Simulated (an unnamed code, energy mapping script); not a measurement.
# Spin model of EuO in the rock-salt structure from collinear orders, part 3 of 3

How strongly do the moments of EuO in the rock-salt structure couple under PBEsol+U (1.98 eV)? The plan is to run several orders and fit a Heisenberg model.

PBEsol with U = 1.98 eV on Eu f, ortho-atomic projectors; plane waves, U on orthogonalised atomic orbitals unless named otherwise, collinear spin, no spin–orbit coupling.

So far. Step 9 (Run 6 (uncompensated ++−; cell C, 6 atoms)): The run ends ferrimagnetic, 32.67 meV a magnetic atom above the parallel order of its cell (energies taken at zero occupation width, not the printed F). Step 10 (Run 7 (parallel; cell D, 6 atoms)): The run ends ferromagnetic. For each magnetic atom its energy differs from the parallel run of the first cell by 0.03 meV, an error that one common reference would have brought in.

### 11. Run 8 (uncompensated ++−; cell D, 6 atoms)

This order reverses 4 of the 12 neighbours at 3.60 Å, 4 of the 6 neighbours at 5.08 Å and 12 of the 24 neighbours at 6.23 Å, counted for an average magnetic atom.

input.yaml

```yaml
crystal:
  lattice:
    - [0.0, 2.54273306, 2.54273306]
    - [-2.54273306, 0.0, -2.54273306]
    - [-5.08546612, -5.08546612, 5.08546612]
  atoms:
    - { symbol: Eu, position: [0.0, 0.0, 0.0], spin: 7.0 }
    - { symbol: Eu, position: [0.333333333, 0.666666667, 0.666666667], spin: 7.0 }
    - { symbol: Eu, position: [0.666666667, 0.333333333, 0.333333333], spin: -7.0 }
    - { symbol: O, position: [0.666666667, 0.333333333, 0.833333333] }
    - { symbol: O, position: [0.0, 0.0, 0.5] }
    - { symbol: O, position: [0.333333333, 0.666666667, 0.166666667] }
magnetization:
  spin_polarized: true
kpoints:
  mp_grid: { grid: [13, 13, 5] }
hamiltonian:
  xc: pbesol
  hubbard:
    sites:
      - { species: Eu, l: f, u_eff: 1.98 }
      - { site: 0, l: f, u_eff: 1.98, starting_ns: [{ spin: up, occupation_matrix: eu1_major }, { spin: down, occupation_matrix: eu1_minor }] }
      - { site: 1, l: f, u_eff: 1.98, starting_ns: [{ spin: up, occupation_matrix: eu1_major }, { spin: down, occupation_matrix: eu1_minor }] }
      - { site: 2, l: f, u_eff: 1.98, starting_ns: [{ spin: up, occupation_matrix: eu1_minor }, { spin: down, occupation_matrix: eu1_major }] }
    projectors: ortho-atomic
    occupation_matrices:
      eu1_major:
        matrix:
          - [0.962, 0.0, 0.0, 0.0, 0.0, 0.0, 0.0]
          - [0.0, 0.976, 0.0, 0.0, 0.0, 0.011, 0.0]
          - [0.0, 0.0, 0.976, 0.0, 0.0, 0.0, -0.011]
          - [0.0, 0.0, 0.0, 0.984, 0.0, 0.0, 0.0]
          - [0.0, 0.0, 0.0, 0.0, 0.968, 0.0, 0.0]
          - [0.0, 0.011, 0.0, 0.0, 0.0, 0.97, 0.0]
          - [0.0, 0.0, -0.011, 0.0, 0.0, 0.0, 0.97]
      eu1_minor:
        matrix:
          - [0.007, 0.0, 0.0, 0.0, 0.0, 0.0, 0.0]
          - [0.0, 0.004, 0.0, 0.0, 0.0, -0.002, 0.0]
          - [0.0, 0.0, 0.004, 0.0, 0.0, 0.0, 0.002]
          - [0.0, 0.0, 0.0, 0.003, 0.0, 0.0, 0.0]
          - [0.0, 0.0, 0.0, 0.0, 0.001, 0.0, 0.0]
          - [0.0, -0.002, 0.0, 0.0, 0.0, 0.005, 0.0]
          - [0.0, 0.0, 0.002, 0.0, 0.0, 0.0, 0.005]
scf:
  occupations: { method: fermi_dirac, width: 0.05 }
output:
  eigenvalues: true
```

The run is started by

```console
> dft run input.yaml --threads 4 --pin off --max-ram 8192MiB --backend cpu --events-out ev --progress --plain --runs-dir out
```

Numbers of over 12 decimals in the logs are rounded to 6 here.

The log of the run:

```text
[...]
Crystal: 6 atoms, lattice volume = 98.640 Å³
Basis set: ecut = 420 eV, 1889 PW (Γ)
Bands: 54, of which v1, the nominal top of the filled ones, is band 35 counted from 1 (34 counted from 0)
Symmetry: 4 space group operations
k-points: 231 of 845
[...]
Starting moments: Σ|m| = 21 μB on 3 of 6 sites
[...]
k-point 1 ↑: bands = [... 31 lower, 13.7016, 13.7039, 13.7710, 13.7710, 13.9160, 14.0072, 14.0072, 14.7187, ... 15 higher]
  k-point 2 ↑: bands = [... 31 lower, 13.6999, 13.7039, 13.7843, 13.7843, 13.8897, 13.9796, 13.9796, 15.3308, ... 15 higher]
  k-point 230 ↓: bands = [... 31 lower, 13.8913, 16.0110, 17.0855, 18.1456, 18.5442, 18.5874, 19.4278, 19.5593, ... 15 higher]
Occupation matrices written to <dir>
[key lines of the parts left out:]
SCF converged after 20 iterations
Magnetization: 6.9812 μB (37.9906 up, 31.0094 down)
Free energy (F): -27684.721315 eV
Fermi energy:    14.043013 eV
```

It took 58 s on 4 threads of Arm Neoverse V2, shared host; peak memory 2.1 GiB; 3.6 min of CPU time.

The run ends ferrimagnetic, 33.68 meV a magnetic atom above the parallel order of its cell (energies taken at zero occupation width, not the printed F).

### 12. The fit

Each energy difference is a sum of couplings weighted by the pairs that the order reverses. A few near shells are fitted to the differences by least squares. Energies are those extrapolated to zero occupation width, not the free energies F.

The orders that converged (zero: parallel moments in the same cell):

| order | atoms | energy (meV a magnetic atom) | moments (μB) | moments kept as typed | opposed neighbours at 3.60, 5.08, 6.23 Å |
| --- | --- | --- | --- | --- | --- |
| parallel in cell A | 4 | 0.00 | 6.65 | yes | 0, 0, 0 |
| compensated +− in cell A | 4 | 44.80 | 6.60 | yes | 8, 0, 16 |
| parallel in cell B | 4 | 0.00 | 6.65 | yes | 0, 0, 0 |
| compensated +− in cell B | 4 | 50.18 | 6.61 | yes | 6, 6, 12 |
| parallel in cell C | 6 | 0.00 | 6.65 | yes | 0, 0, 0 |
| uncompensated ++− in cell C | 6 | 32.67 | 6.60 to 6.62 | yes | 5.33, 1.33, 16 |
| parallel in cell D | 6 | 0.00 | 6.65 | yes | 0, 0, 0 |
| uncompensated ++− in cell D | 6 | 33.68 | 6.61 to 6.62 | yes | 4, 4, 12 |

Couplings from the energies, with E = −Σ J e·e over ordered pairs:

| pair | distance (Å) | neighbours | J (meV) |
| --- | --- | --- | --- |
| Eu–Eu | 3.60 | 12 | 2.88 |
| Eu–Eu | 5.08 | 6 | 1.41 |
| Eu–Eu | 6.23 | 24 | -0.0471 |

These orders cannot tell some unfitted shells from fitted ones: the value at 3.60 Å holds J(3.60) − 2 J(7.19) and the value at 6.23 Å holds J(6.23) + J(7.19); other unfitted shells add to the values wholly or in part.

Adding the shell at 8.04 Å gives 2.8, 1.4, -0.045 and 0.037 meV and a mean-field temperature of 324 K, an exact solve that tests nothing.

In mean field these couplings order at 324 K, at q = 0 (the pattern repeats with the chemical cell).

### 13. Ordering temperature by Monte Carlo

Mean field ignores fluctuations and overstates the ordering temperature, so the model is also sampled. The heat capacity peaks where order sets in.

Classical unit spins with these couplings on 8×8×8 copies of a cell that holds the lowest order (512 spins), heat-bath sweeps, cooled from random directions, 1009 sweeps to settle and 3027 measured at each temperature, averaged over 4 runs.

```
T (K)  order along the lowest pattern  net moment  heat capacity (k_B a spin)
 38.9                            0.95        0.95                        1.05
 66.6                            0.91        0.91                        1.09
  108                            0.85        0.85                        1.17
  136                            0.81        0.81                        1.27
  163                            0.75        0.75                        1.30
  205                            0.65        0.65                        1.75
  232                            0.55        0.55                        2.02
  260                            0.40        0.40                        2.23
  288                            0.22        0.22                        1.09
  329                            0.12        0.12                        0.37
  357                            0.10        0.10                        0.25
```

The smoothed heat capacity peaks at 253 K.

### 14. Results

| Item | Value |
| --- | --- |
| lowest order tried | parallel |
| largest fitted value (a combination of shells), Eu–Eu at 3.60 Å | 2.88 meV |
| ordering temperature, mean field | 324 K |
| heat-capacity peak, Monte Carlo | 253 K |

Of the orders tried, EuO in the rock-salt structure prefers parallel moments under PBEsol+U (1.98 eV), and the heat capacity of the fitted model peaks near 253 K (Monte Carlo, classical spins). The largest fitted value is 2.9 meV, at 3.60 Å. It is a combination of shells that these orders cannot split, so neither its size nor its sign can be laid on that pair alone. The orders also reverse pairs at 7.19 Å, which are not fitted, so the fitted values hold their part too. With 4 differences for 3 couplings the fit misses by 0.45 meV at most, a small part of the spread. In the fitted orders moments change by up to 0.75 % against the parallel run of the same cell, so their size stays put. Every order is gapless on its mesh at this level. In a metal exchange reaches farther, and a short model of fixed moments is less apt; where the compound is in fact an insulator, these couplings come from a wrongly metallic state. Monte Carlo puts the peak at 0.78 of the mean-field temperature, since mean field leaves out fluctuations. In tests on simple cubic and body-centred models such peaks lay 5 to 6 % under the bulk value. The parallel order holds 7 μB a magnetic atom, spin 3.5; the common factor (S+1)/S would raise the classical 253 K to 326 K, a correction that often overshoots. The classical value and the one scaled by (S+1)/S differ by a factor of 1.3, so closeness of either to the measured temperature is partly a matter of convention. The cell was built from a prototype and relaxed; a distortion that needs a larger cell, or another structure that the compound may prefer, is not captured.

Calculation against experiment:

```
                             quantity  measured        PBEsol+U  PBEsol+U (1.98 eV), Monte Carlo  PBEsol+U (1.98 eV), Monte Carlo × (S+1)/S
               lattice constant a (Å)     5.144  5.085 (-1.1 %)                                -                                          -
ordering temperature (spin model) (K)        69               -                   253 (+267.1 %)                             326 (+372.0 %)
```

Measured values from arxiv:0903.1632 (2009) and arxiv:1611.07465 (2016).

How well it matches: The lattice constant a is off by -1.1 %. The ordering temperature is off by +267.1 % at PBEsol+U (1.98 eV), Monte Carlo: a clear miss. The grades are ours: good and fair within 0.7 and 1.5 % for the lattice constant a. For lattice constants the calculation has a static lattice, without zero-point motion or thermal expansion (measured at up to 300 K).

[Logs and program files are shortened in this print: banners, set-up blocks, solver, clock and traceback lines can be left out without a mark of their own.]

[Logs are printed without paths, hosts, clocks, repeated set-up lines and the standing remarks that a program may print on its own settings, such as how far it seeks lower states.]

[Hosts, paths, dates, database ids (printed as entryN), source tags and the programs' standing remarks are cut or masked in the printed files.]

[Where a cell is said to come from a database of computed structures, the database is the Materials Project.]
